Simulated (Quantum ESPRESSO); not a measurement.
**Li2O (Fm-3m): zone-centre phonons**

Aim: the zone-centre modes of Li2O (Fm-3m).

Calculated with Quantum ESPRESSO 7.5; DFT PBE, scalar-relativistic, plane waves, GBRV ultrasoft pseudopotentials.

**Measured values to reproduce.**

For Li2O, antifluorite (reference compound, spectrum in the supplementary information), “Metastable Cation-Disordered Niobium Tungsten Oxides as Li-ion Battery Anode Materials” (2023, arxiv:2306.08735) gives, by Raman spectroscopy: Raman mode (T2g) about 520 cm⁻¹ [reference compound quoted in passing for comparison; spectrum shown only in the …].

## Step 1: The structure

Symmetry: Fm-3m, No. 225, cubic system. The conventional cell has a = 4.610 Å, b = 4.610 Å, c = 4.610 Å, α = 90.00°, β = 90.00°, γ = 90.00°. Nearest to Li lie 4 O at 2.00 Å. O has 8 Li at 2.00 Å nearest. Farther neighbours and most contacts between anions are not listed.

## Step 2: A first look

A cheap run with smearing and empty bands tells whether the crystal has a gap, which decides between fixed occupations and smearing later on.

Input file probe.in:

```
 &control
    calculation='scf',
    prefix='x',
    outdir='./tmp',
    pseudo_dir='./pseudo',
    tprnfor=.true.,
    tstress=.true.,
    verbosity='high',
 /
 &system
    ibrav=0,
    nat=3,
    ntyp=2,
    ecutwfc=55.0,
    ecutrho=440.0,
    occupations='smearing',
    smearing='gaussian',
    degauss=0.01,
 /
 &electrons
    conv_thr=1.0d-07,
    mixing_beta=0.7,
    electron_maxstep=100,
 /
ATOMIC_SPECIES
 Li      6.9400  Li.upf
 O      15.9990  O.upf
CELL_PARAMETERS angstrom
    -2.305000000    0.000000000    2.305000000
     0.000000000    2.305000000    2.305000000
    -2.305000000    2.305000000    0.000000000
ATOMIC_POSITIONS crystal
 Li     0.750000000   0.750000000   0.750000000
 Li     0.250000000   0.250000000   0.250000000
 O      0.000000000   0.000000000   0.000000000
K_POINTS automatic
 6 6 6 0 0 0
```

Run with:

```sh
$ OMP_NUM_THREADS=1 mpirun -n 4 pw.x -nk 4 -in probe.in > probe.out
```

Output:

```text
[banners, grids, parts of the stress and lines that vanish by symmetry left out]
Program PWSCF v.7.5
     Message from routine setup:
     using ibrav=0 with symmetry is DISCOURAGED, use correct ibrav instead
[...]
kinetic-energy cutoff     =      55.0000  Ry
     charge density cutoff     =     440.0000  Ry
     scf convergence threshold =      1.0E-07
[...]
Exchange-correlation= SLA  PW   PBE  PBE
                           (   1   4   3   4   0   0   0)
[...]
48 Sym. Ops., with inversion, found
[...]
(     0          1          0      )
                  (     0          0          1      )
[...]
(  0.0000000  1.0000000  0.0000000 )
                  ( -0.0000000 -0.0000000  1.0000000 )
[...]
(     1          0         -1      )
                  (     0          0         -1      )
[...]
(     0          1         -1      )
                  (     0          1          0      )
[...]
( -1.0000000  0.0000000  0.0000000 )
                  (  0.0000000  1.0000000 -0.0000000 )
[...]
number of k points=    16  Gaussian smearing, width (Ry)=  0.0100
[...]
End of self-consistent calculation
[...]
the Fermi energy is     3.8778 ev
!    total energy              =     -61.50594655 Ry
[...]
convergence has been achieved in   7 iterations
[...]
atom    1 type  1   force =    -0.00000000    0.00000000   -0.00000000
     atom    2 type  1   force =     0.00000000   -0.00000000    0.00000000
     atom    3 type  2   force =     0.00000000    0.00000000   -0.00000000
[...]
Total force =     0.000000     Total SCF correction =     0.000000
[...]
total   stress  (Ry/bohr**3)                   (kbar)     P=        8.63
[...]
XML data file, charge density, pseudopotentials, collected wavefunctions

   JOB DONE.
```

Run time: 1.8 s. Hardware: 4 MPI ranks of AMD EPYC 9B45 (Zen 5), shared host; 6.5 s of CPU time.

Numbers from this step:

```
volume per atom   : 8.164 Å³
pressure          : 0.8630 GPa
gap on the k-mesh : 5.015 eV
```

A gap of 5.0 eV opens on this mesh, so the crystal is taken as an insulator; the start stands at 0.86 GPa.

## Step 3: Relaxation

The relaxation runs at a cutoff a fifth above that of the response, since stress converges more slowly with the basis than frequencies do. Forces and stress are brought to rest with tight thresholds.

Input file relax.in:

```
 &control
    calculation='vc-relax',
    prefix='x',
    outdir='./tmp',
    pseudo_dir='./pseudo',
    tprnfor=.true.,
    tstress=.true.,
    forc_conv_thr=2.0d-05,
    etot_conv_thr=1.0d-07,
    nstep=40,
 /
 &system
    ibrav=0,
    nat=3,
    ntyp=2,
    ecutwfc=66,
    ecutrho=528.0,
    occupations='fixed',
    nbnd=8,
 /
 &electrons
    conv_thr=1.0d-11,
    mixing_beta=0.7,
    electron_maxstep=100,
 /
 &ions
 /
 &cell
    press_conv_thr=0.2,
 /
ATOMIC_SPECIES
 Li      6.9400  Li.upf
 O      15.9990  O.upf
CELL_PARAMETERS angstrom
    -2.305000000    0.000000000    2.305000000
     0.000000000    2.305000000    2.305000000
    -2.305000000    2.305000000    0.000000000
ATOMIC_POSITIONS crystal
 Li     0.750000000   0.750000000   0.750000000
 Li     0.250000000   0.250000000   0.250000000
 O      0.000000000   0.000000000   0.000000000
K_POINTS automatic
 8 8 8 0 0 0
```

Run with:

```sh
$ OMP_NUM_THREADS=1 mpirun -n 4 pw.x -nk 4 -in relax.in > relax.out
```

Output:

```text
[banners, grids, parts of the stress and lines that vanish by symmetry left out]
[banner, memory and clock lines left out]
Program PWSCF v.7.5

[...]
kinetic-energy cutoff     =      66.0000  Ry
     charge density cutoff     =     528.0000  Ry
     scf convergence threshold =      1.0E-11
[...]
energy convergence thresh.=      1.0E-07
     force convergence thresh. =      2.0E-05
     press convergence thresh. =      2.0E-01
     Exchange-correlation= SLA  PW   PBE  PBE
                           (   1   4   3   4   0   0   0)
[...]
48 Sym. Ops., with inversion, found
[...]
number of k points=    29
[...]
End of self-consistent calculation
[...]
highest occupied, lowest unoccupied level (ev):     2.8262    7.8396
!    total energy              =     -61.50612468 Ry
[...]
convergence has been achieved in  11 iterations
[...]
atom    1 type  1   force =     0.00000000    0.00000000   -0.00000000
     atom    2 type  1   force =     0.00000000   -0.00000000    0.00000000
     atom    3 type  2   force =    -0.00000000   -0.00000000   -0.00000000
     Total force =     0.000000     Total SCF correction =     0.000000
[...]
total   stress  (Ry/bohr**3)                   (kbar)     P=        8.52
[...]
number of bfgs steps    =   0
[...]
CELL_PARAMETERS (angstrom)
[...]
ATOMIC_POSITIONS (crystal)
Li               0.7500000000        0.7500000000        0.7500000000
Li               0.2500000000        0.2500000000        0.2500000000
O                0.0000000000       -0.0000000000        0.0000000000
[...]
New effective cutoffs (rho, wfc):  524.91   65.81
[...]
End of self-consistent calculation
[...]
highest occupied, lowest unoccupied level (ev):     2.7969    7.8017
!    total energy              =     -61.50615755 Ry
[...]
convergence has been achieved in   6 iterations
[...]
atom    1 type  1   force =    -0.00000000    0.00000000   -0.00000000
     atom    2 type  1   force =     0.00000000   -0.00000000    0.00000000
     atom    3 type  2   force =    -0.00000000    0.00000000   -0.00000000
     Total force =     0.000000     Total SCF correction =     0.000000
[...]
total   stress  (Ry/bohr**3)                   (kbar)     P=        4.95
[...]
number of bfgs steps    =   1
[...]
CELL_PARAMETERS (angstrom)
[...]
ATOMIC_POSITIONS (crystal)
Li               0.7500000000        0.7500000000        0.7500000000
[...]
New effective cutoffs (rho, wfc):  523.24   65.60
[...]
End of self-consistent calculation
[...]
highest occupied, lowest unoccupied level (ev):     2.7649    7.7603
!    total energy              =     -61.50617385 Ry
[...]
convergence has been achieved in  13 iterations
[...]
atom    1 type  1   force =     0.00000000    0.00000000    0.00000000
     atom    2 type  1   force =    -0.00000000   -0.00000000    0.00000000
     atom    3 type  2   force =     0.00000000    0.00000000    0.00000000
     Total force =     0.000000     Total SCF correction =     0.000000
[...]
total   stress  (Ry/bohr**3)                   (kbar)     P=        1.11
[...]
number of bfgs steps    =   2
[...]
CELL_PARAMETERS (angstrom)
[...]
ATOMIC_POSITIONS (crystal)
[...]
New effective cutoffs (rho, wfc):  522.76   65.54
[...]
End of self-consistent calculation
[...]
highest occupied, lowest unoccupied level (ev):     2.7557    7.7483
!    total energy              =     -61.50617472 Ry
[...]
convergence has been achieved in   9 iterations
[...]
atom    1 type  1   force =    -0.00000000    0.00000000   -0.00000000
     atom    2 type  1   force =     0.00000000   -0.00000000    0.00000000
     atom    3 type  2   force =     0.00000000    0.00000000    0.00000000
     Total force =     0.000000     Total SCF correction =     0.000000
[...]
total   stress  (Ry/bohr**3)                   (kbar)     P=        0.01
[...]
number of bfgs steps    =   3
[...]
small trust_radius: resetting bfgs history
[...]
CELL_PARAMETERS (angstrom)
[...]
ATOMIC_POSITIONS (crystal)
[...]
New effective cutoffs (rho, wfc):  522.76   65.54
[...]
End of self-consistent calculation
[...]
highest occupied, lowest unoccupied level (ev):     2.7557    7.7483
!    total energy              =     -61.50617472 Ry
[...]
convergence has been achieved in   4 iterations
[...]
atom    1 type  1   force =     0.00000000    0.00000000    0.00000000
     atom    2 type  1   force =     0.00000000    0.00000000    0.00000000
     atom    3 type  2   force =     0.00000000    0.00000000    0.00000000
     Total force =     0.000000     Total SCF correction =     0.000000
[...]
total   stress  (Ry/bohr**3)                   (kbar)     P=        0.00
[...]
bfgs converged in   5 scf cycles and   4 bfgs steps
[...]
End of BFGS Geometry Optimization
     Final enthalpy           =     -61.5061747235 Ry
     File ./tmp/x.bfgs deleted, as requested
[...]
CELL_PARAMETERS (angstrom)
[...]
ATOMIC_POSITIONS (crystal)
[...]
Li               0.2500000000        0.2500000000        0.2500000000
O                0.0000000000       -0.0000000000        0.0000000000
[...]
Final scf calculation at the relaxed structure.
[...]
kinetic-energy cutoff     =      66.0000  Ry
     charge density cutoff     =     528.0000  Ry
     scf convergence threshold =      1.0E-13
[...]
press convergence thresh. =      2.0E-01
     Exchange-correlation= SLA  PW   PBE  PBE
                           (   1   4   3   4   0   0   0)
[...]
48 Sym. Ops., with inversion, found
[...]
number of k points=    29
[...]
c_bands:  1 eigenvalues not converged
[...]
End of self-consistent calculation
[...]
highest occupied, lowest unoccupied level (ev):     2.7557    7.7483
!    total energy              =     -61.50617581 Ry
[...]
convergence has been achieved in  14 iterations
[...]
atom    1 type  1   force =    -0.00000000   -0.00000000   -0.00000000
     atom    2 type  1   force =    -0.00000000   -0.00000000   -0.00000000
     atom    3 type  2   force =     0.00000000    0.00000000    0.00000000
     Total force =     0.000000     Total SCF correction =     0.000000
[...]
total   stress  (Ry/bohr**3)                   (kbar)     P=        0.01
[...]
XML data file, charge density, pseudopotentials, collected wavefunctions
```

Run time: 8.4 s. Hardware: 4 MPI ranks; 33 s of CPU time.

Relaxation path:

```csv
step,energy less that of the first step (eV),largest force (eV/Å),pressure (GPa),volume (Å³)
1,0.0000,0.0000,0.85,24.49
2,-0.0004,0.0000,0.49,24.60
3,-0.0007,0.0000,0.11,24.72
4,-0.0007,0.0000,0.00,24.75
5,-0.0007,0.0000,0.00,24.75
6,-0.0007,0.0000,0.00,24.75
```

```
conventional cell, symmetrised  before  after  change
                         a (Å)   4.610  4.626  +0.4 %
                         b (Å)   4.610  4.626  +0.4 %
                         c (Å)   4.610  4.626  +0.4 %
              volume (Å³/atom)    8.16   8.25  +1.1 %
```

Final coordinates:

```xyz
3
Lattice="-2.3131 0.0000 2.3131 0.0000 2.3131 2.3131 -2.3131 2.3131 0.0000" Properties=species:S:1:pos:R:3 pbc="T T T"
Li   -3.4696    3.4696    3.4696
Li   -1.1565    1.1565    1.1565
O     0.0000    0.0000    0.0000
```

The last row of the table of steps is pw.x's closing run on a basis chosen anew for the final cell, so its energy can jump.

Read from the output:

```yaml
volume_per_atom: 8.250 Å³
pressure: 0.001 GPa
gap_on_the_k_mesh: 4.993 eV
```

The volume changes by +1.1 % from the cell with which this run began.

## Step 4: Self-consistent run for the response

Perturbation theory inherits every error of the wavefunctions, so the threshold is set near the limit of the arithmetic. With a gap, occupations are fixed, which also allows the response to an electric field.

Input file scf.in:

```
 &control
    calculation='scf',
    prefix='x',
    outdir='./tmp',
    pseudo_dir='./pseudo',
    tprnfor=.true.,
    tstress=.true.,
 /
 &system
    ibrav=0,
    nat=3,
    ntyp=2,
    ecutwfc=55.0,
    ecutrho=440.0,
    occupations='fixed',
    nbnd=8,
 /
 &electrons
    conv_thr=1.0d-12,
    mixing_beta=0.7,
    electron_maxstep=100,
 /
ATOMIC_SPECIES
 Li      6.9400  Li.upf
 O      15.9990  O.upf
CELL_PARAMETERS angstrom
    -2.313074899    0.000000000    2.313074899
     0.000000000    2.313074899    2.313074899
    -2.313074899    2.313074899    0.000000000
ATOMIC_POSITIONS crystal
 Li     0.750000000   0.750000000   0.750000000
 Li     0.250000000   0.250000000   0.250000000
 O      0.000000000   0.000000000   0.000000000
K_POINTS automatic
 8 8 8 0 0 0
```

Run with:

```sh
$ OMP_NUM_THREADS=1 mpirun -n 4 pw.x -nk 4 -in scf.in > scf.out
```

Output:

```text
[banners, grids, parts of the stress and lines that vanish by symmetry left out]
[banner, memory and clock lines left out]
Program PWSCF v.7.5

[...]
kinetic-energy cutoff     =      55.0000  Ry
     charge density cutoff     =     440.0000  Ry
     scf convergence threshold =      1.0E-12
[...]
Exchange-correlation= SLA  PW   PBE  PBE
                           (   1   4   3   4   0   0   0)
[...]
48 Sym. Ops., with inversion, found
[...]
number of k points=    29
[...]
End of self-consistent calculation
[...]
highest occupied, lowest unoccupied level (ev):     2.7559    7.7486
!    total energy              =     -61.50600020 Ry
[...]
convergence has been achieved in  15 iterations
[...]
atom    1 type  1   force =     0.00000000    0.00000000   -0.00000000
     atom    2 type  1   force =    -0.00000000   -0.00000000    0.00000000
     atom    3 type  2   force =     0.00000000    0.00000000    0.00000000
     Total force =     0.000000     Total SCF correction =     0.000000
[...]
total   stress  (Ry/bohr**3)                   (kbar)     P=       -1.15
[...]
XML data file, charge density, pseudopotentials, collected wavefunctions
```

Wall time 2.5 s (4 MPI ranks).

This step gave:

- pressure: -0.1150 GPa

The cell stands at -0.11 GPa, close enough for phonons.

(Part 1 of 5 ends here.)

[Host names and launcher messages were left out of these logs when they were recorded.]

[Logs are printed without paths, hosts, clocks, repeated set-up lines and the standing remarks that a program may print on its own settings, such as how far it seeks lower states.]

[Hosts, paths, dates, database ids (printed as entryN), source tags and the programs' standing remarks are cut or masked in the printed files.]
